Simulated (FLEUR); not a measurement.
# Collinear magnetic orders of SmSbTe with FLEUR, part 3 of 3

A self-consistent run ends on one state, which hangs on the start. Several orders of SmSbTe are started in FLEUR and their energies compared.

FLEUR MaX-R8.1; PBE with U = 6 eV on Sm f; all-electron FLAPW, Dirac cores, scalar-relativistic bands.

So far. Step 2 (Start 1: ferro ++): After 46 cycles the largest moment stands at 5.14 μB. Step 3 (Order 2, typed as antiferro +-): It lies 4.49 meV a seeded atom under the first start, and its largest moment is 5.16 μB against 5.14 μB.

### Step 5. Spin–orbit coupling, moments along [001]

Level of this step: PBE with U = 6 eV on Sm f; all-electron FLAPW, Dirac cores, scalar-relativistic bands with spin-orbit coupling (FLEUR).

Spin–orbit coupling ties the spins to the lattice and lets orbital moments form.

A new self-consistent run of the start antiferro +-, with the moments along z. Here n_mmp_mat seeds f states of whole m by Hund's three rules.

Input file inp.xml:

```
<?xml version="1.0" encoding="UTF-8" standalone="no"?>
<fleurInput fleurInputVersion="0.39">
   <comment>
      SmSbTe
   </comment>
   <calculationSetup>
      <cutoffs Kmax="3.6" Gmax="10.8" GmaxXC="10.8" numbands="214"/>
      <scfLoop itmax="120" minDistance="0.0001" maxIterBroyd="15" imix="Anderson" alpha="0.05" precondParam="0.0" spinf="2.0" sdNocoIR="T"/>
      <coreElectrons ctail="T" frcor="F" kcrel="0" coretail_lmax="0"/>
      <xcFunctional name="pbe" relativisticCorrections="F"/>
      <magnetism jspins="2"/>
      <soc l_soc="T" theta="0.0" phi="0.0" spav="F"/>
      <expertModes spex="0" secvar="F"/>
      <geometryOptimization l_f="F" forcealpha="1.0" forcemix="BFGS" epsdisp="0.00001" epsforce="0.00001"/>
      <ldaU l_linMix="F" mixParam="0.05" spinf="1.0"/>
   </calculationSetup>
   <cell>
      <bzIntegration valenceElectrons="94.0" mode="hist" fermiSmearingEnergy="0.00073499">
         <kPointListSelection listName="default-1"/>
         <xi:include xmlns:xi="http://www.w3.org/2001/XInclude" href="kpts.xml"> </xi:include>
      </bzIntegration>
      <xi:include xmlns:xi="http://www.w3.org/2001/XInclude" href="sym.xml"> </xi:include>
      <bulkLattice scale="1.0">
         <bravaisMatrix>
            <row-1>    8.1447380029584533     0.0000000000000000     0.0000000000000000</row-1>
            <row-2>    0.0000000000000000     8.1447380029584533     0.0000000000000000</row-2>
            <row-3>    0.0000000000000000     0.0000000000000000    17.9451819054452528</row-3>
         </bravaisMatrix>
      </bulkLattice>
   </cell>
   <atomSpecies>
      <species name="Samarium (5.001" element="Sm" atomicNumber="62">
         <mtSphere radius="2.8" gridPoints="925" logIncrement="0.014"/>
         <atomicCutoffs lmax="10" lnonsphr="8"/>
         <electronConfig flipSpins="F">
            <coreConfig>(1s1/2) (2s1/2) (2p1/2) (2p3/2) (3s1/2) (3p1/2) (3p3/2) (4s1/2) (3d3/2) (3d5/2) (4p1/2) (4p3/2) (4d3/2) (4d5/2)</coreConfig>
            <valenceConfig>(5s1/2) (5p1/2) (5p3/2) (6s1/2) (4f5/2) (4f7/2)</valenceConfig>
            <stateOccupation state="(4f5/2)" spinUp="2.0719285714286" spinDown="0.4995"/>
            <stateOccupation state="(4f7/2)" spinUp="3.4285714285714" spinDown="0.0"/>
         </electronConfig>
         <energyParameters s="6" p="6" d="5" f="4"/>
         <ldaU l="3" U="6.0" J="0.0" l_amf="F"/>
         <lo type="SCLO" l="0" n="5" eDeriv="0"/>
         <lo type="SCLO" l="1" n="5" eDeriv="0"/>
      </species>
      <species name="Samarium (-5.001" element="Sm" atomicNumber="62">
         <mtSphere radius="2.8" gridPoints="925" logIncrement="0.014"/>
         <atomicCutoffs lmax="10" lnonsphr="8"/>
         <electronConfig flipSpins="F">
            <coreConfig>(1s1/2) (2s1/2) (2p1/2) (2p3/2) (3s1/2) (3p1/2) (3p3/2) (4s1/2) (3d3/2) (3d5/2) (4p1/2) (4p3/2) (4d3/2) (4d5/2)</coreConfig>
            <valenceConfig>(5s1/2) (5p1/2) (5p3/2) (6s1/2) (4f5/2) (4f7/2)</valenceConfig>
            <stateOccupation state="(4f5/2)" spinUp="0.4995" spinDown="2.0719285714286"/>
            <stateOccupation state="(4f7/2)" spinUp="0.0" spinDown="3.4285714285714"/>
         </electronConfig>
         <energyParameters s="6" p="6" d="5" f="4"/>
         <ldaU l="3" U="6.0" J="0.0" l_amf="F"/>
         <lo type="SCLO" l="0" n="5" eDeriv="0"/>
         <lo type="SCLO" l="1" n="5" eDeriv="0"/>
      </species>
      <species name="Antimony (Sb)" element="Sb" atomicNumber="51">
         <mtSphere radius="2.8" gridPoints="925" logIncrement="0.014"/>
         <atomicCutoffs lmax="10" lnonsphr="8"/>
         <electronConfig flipSpins="F">
            <coreConfig>(1s1/2) (2s1/2) (2p1/2) (2p3/2) (3s1/2) (3p1/2) (3p3/2) (4s1/2) (3d3/2) (3d5/2) (4p1/2) (4p3/2)</coreConfig>
            <valenceConfig>(5s1/2) (4d3/2) (4d5/2) (5p1/2) (5p3/2)</valenceConfig>
            <stateOccupation state="(5p1/2)" spinUp="0.500000" spinDown="0.500000"/>
            <stateOccupation state="(5p3/2)" spinUp="1.000000" spinDown="1.000000"/>
         </electronConfig>
         <energyParameters s="5" p="5" d="5" f="4"/>
         <lo type="SCLO" l="2" n="4" eDeriv="0"/>
      </species>
      <species name="Tellurium (Te)" element="Te" atomicNumber="52">
         <mtSphere radius="2.8" gridPoints="925" logIncrement="0.014"/>
         <atomicCutoffs lmax="10" lnonsphr="8"/>
         <electronConfig flipSpins="F">
            <coreConfig>(1s1/2) (2s1/2) (2p1/2) (2p3/2) (3s1/2) (3p1/2) (3p3/2) (4s1/2) (3d3/2) (3d5/2) (4p1/2) (4p3/2)</coreConfig>
            <valenceConfig>(5s1/2) (4d3/2) (4d5/2) (5p1/2) (5p3/2)</valenceConfig>
            <stateOccupation state="(5p1/2)" spinUp="0.666667" spinDown="0.666667"/>
            <stateOccupation state="(5p3/2)" spinUp="1.333333" spinDown="1.333333"/>
         </electronConfig>
         <energyParameters s="5" p="5" d="5" f="4"/>
         <lo type="SCLO" l="2" n="4" eDeriv="0"/>
      </species>
   </atomSpecies>
   <atomGroups>
      <atomGroup species="Samarium (5.001">
         <relPos label="                   1">.0000000000 1.000/2.000 -.2747641500</relPos>
         <force calculate="T" relaxXYZ="TTT"/>
      </atomGroup>
      <atomGroup species="Samarium (-5.001">
         <relPos label="                   2">1.000/2.000 .0000000000 .2747641500</relPos>
         <force calculate="T" relaxXYZ="TTT"/>
      </atomGroup>
      <atomGroup species="Antimony (Sb)">
         <relPos label="                   3">.0000000000 .0000000000 .0000000000</relPos>
         <relPos label="                   4">1.000/2.000 1.000/2.000 .0000000000</relPos>
         <force calculate="T" relaxXYZ="TTT"/>
      </atomGroup>
      <atomGroup species="Tellurium (Te)">
         <relPos label="                   5">.0000000000 1.000/2.000 .3753669400</relPos>
         <force calculate="T" relaxXYZ="TTT"/>
      </atomGroup>
      <atomGroup species="Tellurium (Te)">
         <relPos label="                   6">1.000/2.000 .0000000000 -.3753669400</relPos>
         <force calculate="T" relaxXYZ="TTT"/>
      </atomGroup>
   </atomGroups>
   <output dos="F" band="F" slice="F">
      <bandDOS minEnergy="-.5*Htr" maxEnergy="0.5*Htr" sigma="0.015" storeEVData="T"/>
      <plotting iplot="0" polar="F">
         <plot TwoD="T" vec1="  1.0  0.0  0.0" vec2="  0.0  1.0  0.0" vec3="  0.0  0.0  1.0" zero="  0.0  0.0  0.0" file="plot"/>
      </plotting>
      <moessbauerParams electricFieldGradient="F" isomerShift="F" coreHyperfine="F" valenceHyperfine="F"/>
   </output>
</fleurInput>
```

Input file crystal.txt:

```
SmSbTe
&input film=F cartesian=F /
4.31000974000  0.00000000000  0.00000000000
0.00000000000  4.31000974000  0.00000000000
0.00000000000  0.00000000000  9.49618131000
1.8897261246
1.0 1.0 1.0

6
62 0.00000000000  0.50000000000  0.72523585000 : 5.001
62 0.50000000000  0.00000000000  0.27476415000 : -5.001
51 0.00000000000  0.00000000000  0.00000000000
51 0.50000000000  0.50000000000  0.00000000000
52 0.00000000000  0.50000000000  0.37536694000
52 0.50000000000  0.00000000000  0.62463306000

&soc 0.0000000 0.0000000 /
&kpt div1=6 div2=6 div3=4 gamma=T /
```

Run with:

```console
OMP_NUM_THREADS=1 inpgen -f crystal.txt > inpgen.log  # inp.xml is then edited as shown
OMP_NUM_THREADS=1 mpirun -n 4 fleur_MPI > fleur.log
```

Output:

```text
[banner, memory and clock lines left out]
Welcome to FLEUR        (www.flapw.de)
      MaX-Release 8.1          (www.max-centre.eu)

 ========== k-point set info ==========
 Selected k-point list: default-1
 k-point list type: mesh
 6 x 6 x 4
 Number of k points: 44

 [... set-up left out ...]
 Iteration:     1   Distance:      20.17440291 me/bohr^3
 Iteration:     2   Distance:      17.83244912 me/bohr^3
 Iteration:     3   Distance:      11.34432022 me/bohr^3
 Iteration:     4   Distance:      37.60225391 me/bohr^3
 Iteration:     5   Distance:      38.43755824 me/bohr^3
 Invalid elements in DFT+U matrix after mixing:
 Reset of history
 Iteration:     6   Distance:      38.32948985 me/bohr^3
 Iteration:     7   Distance:      39.04361320 me/bohr^3
 Iteration:     8   Distance:      19.21025054 me/bohr^3
[... lines left out ...]
[... 69 iterations left out ...]
[... lines left out ...]
 Iteration:    84   Distance:       1.44212198 me/bohr^3
 Iteration:    85   Distance:       1.88994657 me/bohr^3
 Iteration:    86   Distance:       1.65058838 me/bohr^3
 Iteration:    87   Distance:       1.55160239 me/bohr^3
 Iteration:    88   Distance:       1.47480468 me/bohr^3
 Iteration:    89   Distance:       2.10029424 me/bohr^3

--- out.xml (last complete iteration) ---
<iteration numberForCurrentRun="   89" overallNumber="   89">
         [... left out ...]
         <bandgap value="0.0091109796" units="eV"/>
         <sumValenceSingleParticleEnergies value="-39.5014656035" units="Htr"/>
         <FermiEnergy value="0.2715793052" units="Htr"/>
         [... left out ...]
         <magneticMomentsInMTSpheres units="muBohr">
            <globalMagMoment atomType="1" vec="0.00000   0.00000   5.83659"/>
            <globalMagMoment atomType="2" vec="0.00000   0.00000  -5.71349"/>
            <globalMagMoment atomType="3" vec="0.00000   0.00000   0.00096"/>
            <globalMagMoment atomType="4" vec="0.00000   0.00000   0.06854"/>
            <globalMagMoment atomType="5" vec="0.00000   0.00000  -0.06710"/>
         </magneticMomentsInMTSpheres>
         <orbitalMomentsInMTSpheres units="muBohr">
            <globalMagMoment atomType="1" vec="0.00000   0.00000  -2.38258"/>
            <globalMagMoment atomType="2" vec="0.00000   0.00000   2.70151"/>
            <globalMagMoment atomType="3" vec="0.00000   0.00000  -0.00009"/>
            <globalMagMoment atomType="4" vec="0.00000   0.00000  -0.00468"/>
            <globalMagMoment atomType="5" vec="0.00000   0.00000   0.00365"/>
         </orbitalMomentsInMTSpheres>
         [... left out ...]
         <totalEnergy value="   -47430.8205528703" units="Htr">
            <sumOfEigenvalues value="   -28940.4550095257">
               <coreElectrons value="-28900.9535439221"/>
               <valenceElectrons value="-39.5014656035"/>
            </sumOfEigenvalues>
         [... left out ...]
[...]
(+0.00145,+0.00000) (+0.00000,+0.00000) (+0.00000,+0.00000) (+0.00000,+0.00000) (+0.98180,+0.00000) (+0.00000,+0.00000) (+0.00000,+0.00000)
               (+0.00000,+0.00000) (+0.01619,+0.00000) (+0.00000,+0.00000) (+0.00000,+0.00000) (+0.00000,+0.00000) (+0.00394,+0.00000) (+0.00000,+0.00000)
               (+0.00000,+0.00000) (+0.00000,+0.00000) (+0.02038,+0.00000) (+0.00000,+0.00000) (+0.00000,+0.00000) (+0.00000,+0.00000) (+0.84542,+0.00000)
            </densityMatrixFor>
            <densityMatrixFor spin="1" atomType="2" uIndex="2" l="3" U="6.00000000" J="0.00000000">
               (+0.00261,+0.00000) (+0.00000,+0.00000) (+0.00000,+0.00000) (+0.00000,+0.00000) (-0.00109,+0.00000) (+0.00000,+0.00000) (+0.00000,+0.00000)
               (+0.00000,+0.00000) (+0.00331,+0.00000) (+0.00000,+0.00000) (+0.00000,+0.00000) (+0.00000,+0.00000) (-0.00063,+0.00000) (+0.00000,+0.00000)
               (+0.00000,+0.00000) (+0.00000,+0.00000) (+0.00353,+0.00000) (+0.00000,+0.00000) (+0.00000,+0.00000) (+0.00000,+0.00000) (-0.00115,+0.00000)
               (+0.00000,+0.00000) (+0.00000,+0.00000) (+0.00000,+0.00000) (+0.00372,+0.00000) (+0.00000,+0.00000) (+0.00000,+0.00000) (+0.00000,+0.00000)
               (-0.00109,+0.00000) (+0.00000,+0.00000) (+0.00000,+0.00000) (+0.00000,+0.00000) (+0.00329,+0.00000) (+0.00000,+0.00000) (+0.00000,+0.00000)
               (+0.00000,+0.00000) (-0.00063,+0.00000) (+0.00000,+0.00000) (+0.00000,+0.00000) (+0.00000,+0.00000) (+0.00297,+0.00000) (+0.00000,+0.00000)
               (+0.00000,+0.00000) (+0.00000,+0.00000) (-0.00115,+0.00000) (+0.00000,+0.00000) (+0.00000,+0.00000) (+0.00000,+0.00000) (+0.00273,+0.00000)
            </densityMatrixFor>
            <densityMatrixFor spin="2" atomType="1" uIndex="1" l="3" U="6.00000000" J="0.00000000">
               (+0.00278,+0.00000) (+0.00000,+0.00000) (+0.00000,+0.00000) (+0.00000,+0.00000) (-0.00116,+0.00000) (+0.00000,+0.00000) (+0.00000,+0.00000)
               (+0.00000,+0.00000) (+0.00300,+0.00000) (+0.00000,+0.00000) (+0.00000,+0.00000) (+0.00000,+0.00000) (-0.00062,+0.00000) (+0.00000,+0.00000)
               (+0.00000,+0.00000) (+0.00000,+0.00000) (+0.00333,+0.00000) (+0.00000,+0.00000) (+0.00000,+0.00000) (+0.00000,+0.00000) (-0.00111,+0.00000)
               (+0.00000,+0.00000) (+0.00000,+0.00000) (+0.00000,+0.00000) (+0.00374,+0.00000) (+0.00000,+0.00000) (+0.00000,+0.00000) (+0.00000,+0.00000)
               (-0.00116,+0.00000) (+0.00000,+0.00000) (+0.00000,+0.00000) (+0.00000,+0.00000) (+0.00358,+0.00000) (+0.00000,+0.00000) (+0.00000,+0.00000)
               (+0.00000,+0.00000) (-0.00062,+0.00000) (+0.00000,+0.00000) (+0.00000,+0.00000) (+0.00000,+0.00000) (+0.00334,+0.00000) (+0.00000,+0.00000)
               (+0.00000,+0.00000) (+0.00000,+0.00000) (-0.00111,+0.00000) (+0.00000,+0.00000) (+0.00000,+0.00000) (+0.00000,+0.00000) (+0.00269,+0.00000)
            </densityMatrixFor>
            <densityMatrixFor spin="2" atomType="2" uIndex="2" l="3" U="6.00000000" J="0.00000000">
               (+0.73640,+0.00000) (+0.00000,+0.00000) (+0.00000,+0.00000) (+0.00000,+0.00000) (+0.04982,+0.00000) (+0.00000,+0.00000) (+0.00000,+0.00000)
               (+0.00000,+0.00000) (+0.00374,+0.00000) (+0.00000,+0.00000) (+0.00000,+0.00000) (+0.00000,+0.00000) (+0.01324,+0.00000) (+0.00000,+0.00000)
               (+0.00000,+0.00000) (+0.00000,+0.00000) (+0.98054,+0.00000) (+0.00000,+0.00000) (+0.00000,+0.00000) (+0.00000,+0.00000) (+0.00187,+0.00000)
[... rest left out ...]
```

Run time: 88 min. Hardware: 4 MPI ranks of Arm Neoverse V1, shared host; peak memory 1.4 GiB.

The run was cut off at its time limit.

After 89 cycles the density distance stands at 2.1 me/bohr³, far over its least value of 0.40: the cycles have run away.

### Step 6. Outcome

```
lowest state found       : antiferromagnetic (typed antiferro +-)
largest site spin moment : 5.16 μB
next finished state      : ferromagnetic, with opposed induced moments, 4.49 meV a seeded atom higher
```

**Reading.** The lowest state found is antiferromagnetic, reached from the start antiferro +-, with moments up to 5.16 μB. The next finished state costs 4.5 meV a seeded atom. The self-consistent run with spin–orbit coupling gave no result. This is the lowest of 2 finished starts, no proof of the ground state. Open f shells have many stationary orbital fillings, so the state need not be the lowest, and spin-only moments miss the orbital part.

[Logs and program files are shortened in this print: banners, set-up blocks, solver, clock and traceback lines can be left out without a mark of their own.]

[Logs are printed without paths, hosts, clocks, repeated set-up lines and the standing remarks that a program may print on its own settings, such as how far it seeks lower states.]

[Hosts, paths, dates, database ids (printed as entryN), source tags and the programs' standing remarks are cut or masked in the printed files.]

[Where a cell is said to come from a database of computed structures, the database is the Materials Project.]
